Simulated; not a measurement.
# TePd (P6_3/mmc): Migdal–Eliashberg transition temperature

Wanted: λ, ω_log and Tc of TePd (P6_3/mmc). The cell shown first is a relaxed one, from steps not shown here.

Program: an electronic-structure code. Level of theory: DFT PBEsol, scalar-relativistic, plane waves, PAW. Results are calculated unless marked as measured.

The experiments to compare with:

“Multigap nodeless superconductivity in the topological semimetal PdTe” (2023, arxiv:2310.08462) reports for PdTe, by DC magnetisation (single crystal): superconducting transition temperature (onset of superconductivity from magnetic susceptibility at 20 Oe) 4.5 K.

This is a report of a sequence of runs, with most program output left out.

### Step 1. The cell after earlier relaxation steps

It takes space group P6_3/mmc (No. 194, hexagonal). The conventional cell has a = 4.157 Å, b = 4.157 Å, c = 5.612 Å, α = 90.00°, β = 90.00°, γ = 120.00°. Nearest to Te lie 6 Pd at 2.78 Å. Pd has 6 Te at 2.78 Å and 2 Pd at 2.81 Å nearest. Farther neighbours and most contacts between anions are not listed.

### Step 2. Coupling and resistivity: q 3×3×2, k 9×9×6, scattering 18×18×12

The run that gives the couplings also evaluates McMillan's and Allen and Dynes's formulas and, where asked, the Eliashberg equations, over a range of μ*.

File input.yaml:

```yaml
crystal:
  lattice:
    - [4.1573513667, 0.0, 0.0]
    - [-2.0786756833, 3.6003718961, 0.0]
    - [0.0, 0.0, 5.6121897659]
  atoms:
    - { symbol: Te, position: [0.3333333333, 0.6666666667, 0.25] }
    - { symbol: Te, position: [0.6666666667, 0.3333333333, 0.75] }
    - { symbol: Pd, position: [0.0, 0.0, 0.0] }
    - { symbol: Pd, position: [0.0, 0.0, 0.5] }
kpoints:
  mp_grid: { grid: [9, 9, 6] }
hamiltonian:
  xc: pbesol
scf:
  occupations: { method: methfessel_paxton, width: 0.2 }
output:
  eigenvalues: true
phonons:
  method: dfpt
  qmesh: [3, 3, 2]
  temperatures: { t_max: 1000, t_step: 50 }
  qpath:
    path:
      - [[0.0, 0.0, 0.0], [0.5, 0.0, 0.0], [0.33333333, 0.33333333, 0.0], [0.0, 0.0, 0.0], [0.0, 0.0, 0.5], [0.5, 0.0, 0.5], [0.33333333, 0.33333333, 0.5], [0.0, 0.0, 0.5]]
      - [[0.5, 0.0, 0.5], [0.5, 0.0, 0.0]]
    npoints: 6
  electrical_resistivity:
    mesh: [18, 18, 12]
    temperatures: [20.0, 50.0, 80.0, 100.0, 150.0, 200.0, 273.0, 300.0, 400.0, 500.0, 600.0, 800.0]
  superconductivity: { mesh: [18, 18, 12] }
```

Started as:

```sh
> dft run input.yaml --threads 16 --pin off --max-ram 122880MiB --backend cuda --events-out ev --progress --plain --runs-dir out
```

It took 61 s on 1 × NVIDIA GB200 with 16 threads of Arm Neoverse V2, shared host; peak memory 4.7 GiB; 10 min of CPU time.

This step gave:

```yaml
volume_per_atom: 21.00 Å³/atom
metallic_on_mesh: yes
gap_on_the_k_mesh: 0 eV
zero_point_energy: 0.07917 eV/cell
share_of_imaginary_modes_in_the_plain_interpolation_between_solved_wavevectors: 0
highest_frequency_solved_or_plainly_interpolated: 194.8 cm⁻¹
debye_temperature_second_moment: 210 K
resistivity_at_300_k: 23.47 μΩ cm, mean of the axes
coupling_constant_lambda: 0.6503
density_of_states_at_the_fermi_level: 1.187 states/eV a spin and cell
log_mean_phonon_energy_omega_log: 9.676 meV
transport_coupling_constant_lambda_tr: 0.6816, 0.6816, 0.7365 (xx, yy, zz)
drude_plasma_energy: 5.279, 5.279, 6.72 eV (xx, yy, zz)
resistivity_times_mean_free_path: 13.83, 13.83, 8.117 × 10⁻¹⁶ Ω m² (xx, yy, zz)
second_moment_phonon_energy_omega: 11.42 meV
```

Transition temperatures:

```
  μ*  McMillan Tc (K)  Allen–Dynes Tc (K)  isotropic Fermi-surface Tc (K)  isotropic full bandwidth Tc (K)  anisotropic Fermi-surface Tc (K)  anisotropic full bandwidth Tc (K)  anisotropic narrow window Tc (K)
0.08             3.85                3.99                            3.75                             3.76                              3.89                                3.9                              3.89
 0.1             3.23                3.34                            3.07                             3.07                              3.21                               3.21                               3.2
0.12             2.66                2.74                            2.45                             2.45                              2.59                               2.59                              2.59
0.13             2.39                2.46                            2.17                             2.17                              2.31                               2.31                              2.31
0.14             2.13                2.19                            1.92                             1.91                              2.05                               2.04                              2.04
0.16             1.66                 1.7                            1.45                             1.44                              1.58                               1.57                              1.58
 0.2            0.901               0.921                           0.754                            0.737                             0.858                              0.839                             0.854
```

### Step 3. Electron–phonon run: q 3×3×2, k 15×15×10, scattering 24×24×12

The next rung changes the k mesh of the density and its response; the scattering mesh, which samples the Fermi surface.

Edit input.yaml of step 2 so:

```diff
@@ -11,3 +11,3 @@
 kpoints:
-  mp_grid: { grid: [9, 9, 6] }
+  mp_grid: { grid: [15, 15, 10] }
 hamiltonian:
@@ -28,4 +28,4 @@
   electrical_resistivity:
-    mesh: [18, 18, 12]
+    mesh: [24, 24, 12]
     temperatures: [20.0, 50.0, 80.0, 100.0, 150.0, 200.0, 273.0, 300.0, 400.0, 500.0, 600.0, 800.0]
-  superconductivity: { mesh: [18, 18, 12] }
+  superconductivity: { mesh: [24, 24, 12] }
```

The job ended after 1.8 min (1 × NVIDIA GB200 with 16 threads; peak memory 8.1 GiB).

This step gave:

```yaml
zero_point_energy: 0.07953 eV/cell
highest_frequency_solved_or_plainly_interpolated: 195.7 cm⁻¹
debye_temperature_second_moment: 211 K
resistivity_at_300_k: 23.09 μΩ cm, mean of the axes
coupling_constant_lambda: 0.6112
density_of_states_at_the_fermi_level: 1.116 states/eV a spin and cell
log_mean_phonon_energy_omega_log: 9.67 meV
transport_coupling_constant_lambda_tr: 0.644, 0.644, 0.6982 (xx, yy, zz)
drude_plasma_energy: 5.324, 5.324, 6.684 eV (xx, yy, zz)
resistivity_times_mean_free_path: 13.61, 13.61, 8.095 × 10⁻¹⁶ Ω m² (xx, yy, zz)
second_moment_phonon_energy_omega: 11.43 meV
```

Transition temperatures:

```
  μ*  McMillan Tc (K)  Allen–Dynes Tc (K)  isotropic Fermi-surface Tc (K)  isotropic full bandwidth Tc (K)  anisotropic Fermi-surface Tc (K)  anisotropic full bandwidth Tc (K)  anisotropic narrow window Tc (K)
0.08              3.3                3.41                            3.18                              3.2                              3.31                               3.32                              3.32
 0.1             2.71                2.79                            2.55                             2.56                              2.67                               2.68                              2.67
0.12             2.18                2.24                            1.99                                2                              2.11                               2.11                              2.11
0.13             1.93                1.98                            1.74                             1.75                              1.86                               1.86                              1.86
0.14              1.7                1.74                            1.51                             1.51                              1.62                               1.62                              1.62
0.16             1.28                1.31                            1.11                             1.11                              1.21                               1.21                              1.21
 0.2            0.633               0.645                           0.526                            0.524                             0.606                              0.604                             0.608
```

The Eliashberg function α²F has structure finer than the step of the table below, so its rows give means over 0.5 meV, whole bins alone (the curve runs from 0.095 to 24.2 meV). Peaks (meV: height): α²F 6.93: 0.375, 9.58: 0.315, 11.29: 0.225, 13.00: 0.36, 14.52: 0.537, 17.55: 0.302, 18.50: 0.193; α²F tr 6.93: 0.421, 9.58: 0.320, 11.29: 0.274, 13.00: 0.402, 14.52: 0.617, 17.55: 0.321, 18.50: 0.214.

Table of Eliashberg function α²F by phonon energy; means over each step:

```
phonon energy (meV)      α²F   α²F tr
                0.5   6.2e-5   4.5e-5
                1.0   7.3e-4   3.6e-4
                1.5  0.00188  0.00109
                2.0  0.00328  0.00238
                2.5  0.00534  0.00444
                3.0  0.00895  0.00797
                3.5   0.0148   0.0138
                4.0   0.0261   0.0257
                4.5   0.0557   0.0582
                5.0   0.0855   0.0915
                5.5    0.100    0.108
                6.0    0.122    0.132
                6.5    0.217    0.239
                7.0    0.336    0.369
                7.5    0.282    0.295
                8.0    0.231    0.232
                8.5    0.177    0.170
                9.0    0.217    0.232
                9.5    0.262    0.276
               10.0    0.140    0.142
               10.5   0.0821   0.0966
               11.0    0.135    0.165
               11.5    0.180    0.216
               12.0    0.205    0.249
               12.5    0.309    0.366
               13.0    0.318    0.368
               13.5    0.244    0.287
               14.0    0.319    0.361
               14.5    0.475    0.537
               15.0    0.408    0.449
               15.5    0.254    0.264
               16.0    0.139    0.133
               16.5    0.158    0.152
               17.0    0.192    0.196
               17.5    0.237    0.252
               18.0    0.103    0.112
               18.5    0.140    0.153
               19.0   0.0488   0.0530
               19.5   0.0260   0.0282
               20.0   0.0230   0.0251
               20.5   0.0216   0.0237
               21.0   0.0213   0.0235
               21.5   0.0212   0.0233
               22.0   0.0213   0.0236
               22.5   0.0222   0.0249
               23.0   0.0257   0.0292
               23.5   0.0305   0.0344
```

The Eliashberg function α²F has structure finer than the step of the table below, so its rows give means over 0.5 meV, whole bins alone (the curve runs from 0.095 to 24.2 meV). Peaks (meV: height): α²F 6.93: 0.375, 9.58: 0.315, 11.29: 0.225, 13.00: 0.36, 14.52: 0.537, 17.55: 0.302, 18.50: 0.193; Te 6.93: 0.173, 9.58: 0.141, 12.43: 0.170, 14.52: 0.270, 17.55: 0.198, 18.50: 0.147; Pd 6.93: 0.202, 9.58: 0.174, 11.29: 0.150, 13.00: 0.209, 14.52: 0.268, 17.55: 0.104.

Eliashberg function α²F against phonon energy; means over each step:

```csv
phonon energy (meV),α²F,Te,Pd
0.5,6.2e-5,4.5e-5,4.5e-5
1.0,7.3e-4,4.2e-4,3.6e-4
1.5,0.00188,0.00103,8.9e-4
2.0,0.00328,0.00176,0.00153
2.5,0.00534,0.00285,0.00249
3.0,0.00895,0.00476,0.00419
3.5,0.0148,0.00779,0.00696
4.0,0.0261,0.0133,0.0128
4.5,0.0557,0.0263,0.0294
5.0,0.0855,0.0395,0.0460
5.5,0.100,0.0471,0.0529
6.0,0.122,0.0586,0.0636
6.5,0.217,0.101,0.116
7.0,0.336,0.155,0.181
7.5,0.282,0.134,0.147
8.0,0.231,0.121,0.110
8.5,0.177,0.0999,0.0773
9.0,0.217,0.127,0.0905
9.5,0.262,0.125,0.137
10.0,0.140,0.0588,0.0815
10.5,0.0821,0.0335,0.0485
11.0,0.135,0.0479,0.0877
11.5,0.180,0.0616,0.119
12.0,0.205,0.0968,0.109
12.5,0.309,0.153,0.155
13.0,0.318,0.141,0.177
13.5,0.244,0.131,0.113
14.0,0.319,0.192,0.127
14.5,0.475,0.245,0.230
15.0,0.408,0.238,0.170
15.5,0.254,0.175,0.0792
16.0,0.139,0.0899,0.0493
16.5,0.158,0.0973,0.0607
17.0,0.192,0.119,0.0728
17.5,0.237,0.154,0.0832
18.0,0.103,0.0665,0.0361
18.5,0.140,0.104,0.0362
19.0,0.0488,0.0321,0.0167
19.5,0.0260,0.0126,0.0135
20.0,0.0230,0.00886,0.0141
20.5,0.0216,0.00669,0.0149
21.0,0.0213,0.00534,0.0160
21.5,0.0212,0.00447,0.0168
22.0,0.0213,0.00376,0.0176
22.5,0.0222,0.00331,0.0188
23.0,0.0257,0.00318,0.0225
23.5,0.0305,0.00354,0.0270
```

Anisotropic full-bandwidth solution, weighted at the Fermi level. Gaps:

| mu* | T (K) | mean gap (meV) | 5 % (meV) | 95 % (meV) | mean Z |
| --- | --- | --- | --- | --- | --- |
| 0.1 | 0.669 | 0.406 | 0.332 | 0.479 | 1.61 |
| 0.1 | 1.34 | 0.388 | 0.317 | 0.458 | 1.61 |
| 0.1 | 2.01 | 0.314 | 0.257 | 0.371 | 1.61 |
| 0.1 | 2.41 | 0.213 | 0.174 | 0.252 | 1.61 |
| 0.13 | 0.464 | 0.278 | 0.221 | 0.333 | 1.61 |
| 0.13 | 0.929 | 0.265 | 0.211 | 0.318 | 1.61 |
| 0.13 | 1.39 | 0.215 | 0.171 | 0.257 | 1.61 |
| 0.13 | 1.67 | 0.145 | 0.116 | 0.174 | 1.61 |
| 0.16 | 0.303 | 0.179 | 0.138 | 0.218 | 1.61 |
| 0.16 | 0.605 | 0.171 | 0.132 | 0.208 | 1.61 |
| 0.16 | 0.908 | 0.138 | 0.107 | 0.168 | 1.61 |
| 0.16 | 1.09 | 0.0932 | 0.0722 | 0.114 | 1.61 |

dTc/da2F against phonon energy:

```
phonon energy (meV)  dTc/da2F (K/meV)
                  1              5.17
                  2              5.10
                  3              4.51
                  4              3.98
                  5              3.53
                  6              3.17
                  7              2.87
                  8              2.61
                  9              2.39
                 10              2.21
                 11              2.05
                 12              1.91
                 13              1.78
                 14              1.66
                 15              1.56
                 16              1.47
                 17              1.39
                 18              1.32
                 19              1.24
                 20              1.18
                 21              1.13
                 22              1.08
                 23              1.02
                 24             0.979
```

Share of the Fermi-level states against lambda of a state:

| lambda of a state | share of the Fermi-level states |
| --- | --- |
| 0.382 | 0.0033 |
| 0.403 | 0.0042 |
| 0.424 | 0.0055 |
| 0.446 | 0.0058 |
| 0.467 | 0.0049 |
| 0.488 | 0.0527 |
| 0.509 | 0.0465 |
| 0.530 | 0.0692 |
| 0.551 | 0.111 |
| 0.573 | 0.0654 |
| 0.594 | 0.086 |
| 0.615 | 0.0966 |
| 0.636 | 0.105 |
| 0.657 | 0.126 |
| 0.678 | 0.0366 |
| 0.700 | 0.0622 |
| 0.721 | 0.0538 |
| 0.742 | 0.0281 |
| 0.763 | 0.0325 |
| 0.784 | 0.0044 |
| 0.805 | 2.0e-4 |
| 0.827 | 2.0e-4 |
| 0.848 | 0 |
| 0.869 | 9.0e-4 |

### Step 4. What came out

| Item | Value |
| --- | --- |
| meshes | q 3×3×2, k 15×15×10, scattering 24×24×12 |
| coupling constant λ | 0.611 |
| log mean phonon energy ħω_log | 9.67 meV |
| Allen–Dynes Tc at μ* = 0.1 | 2.79 K |
| Allen–Dynes Tc at μ* = 0.13 | 1.98 K |
| anisotropic Eliashberg Tc at μ* = 0.1 | 2.68 K |
| anisotropic Eliashberg Tc at μ* = 0.13 | 1.86 K |

In words: In the last run (PBEsol, q 3×3×2, k 15×15×10, scattering 24×24×12), with λ = 0.61 and ħω_log = 9.67 meV, Tc at μ* = 0.13 is 1.9 K by McMillan's formula, 2.0 K by Allen and Dynes's and 1.9 K by the anisotropic Eliashberg equations. Raising μ* from 0.10 to 0.16 lowers the Allen–Dynes value from 2.8 to 1.3 K. The mean gap at a quarter of Tc gives 2Δ/k_B Tc = 3.47, against 3.53 in weak-coupling theory. The gap spreads from 0.22 to 0.33 meV over nine tenths of the Fermi surface. By the run's own test λ is not converged in the fine mesh: it moves by 8 % between the two finest. The run's transport test calls it not converged in the mesh; ρ(300 K) moves by 7 % in the component that moves most. λ of these runs moves by 5 to 8 % between their two finest meshes, and Tc by more, so small gaps between the runs or to the measured value rank nothing. Over the runs, λ takes the values 0.650 and 0.611, in the order shown. μ* is a typed number, phonons are harmonic, and spin fluctuations are left out; at μ* = 0.13 McMillan's formula turns 1 % in λ into about 3.6 % in Tc.

Calculation against experiment:

| quantity | measured | Allen–Dynes, PBEsol, q 3×3×2, fine 18×18×12 | Eliashberg, PBEsol, q 3×3×2, fine 18×18×12 | Allen–Dynes, PBEsol, q 3×3×2, fine 24×24×12 | Eliashberg, PBEsol, q 3×3×2, fine 24×24×12 |
| --- | --- | --- | --- | --- | --- |
| superconducting transition temperature (μ* = 0.13) (kelvin) | 4.5 | 2.46 (-45.3 %) | 2.31 (-48.7 %) | 1.98 (-56.0 %) | 1.86 (-58.7 %) |

Measured values from arxiv:2310.08462 (2023).

Verdict: For the superconducting transition temperature, of the levels listed nearest comes Allen–Dynes, PBEsol, q 3×3×2, fine 18×18×12 (-45.3 %, a clear miss) and farthest Eliashberg, PBEsol, q 3×3×2, fine 24×24×12 (-58.7 %, a clear miss). Limits of convergence are named above.

[Logs are printed without paths, hosts, clocks, repeated set-up lines and the standing remarks that a program may print on its own settings, such as how far it seeks lower states.]

[Hosts, paths, dates, database ids (printed as entryN), source tags and the programs' standing remarks are cut or masked in the printed files.]
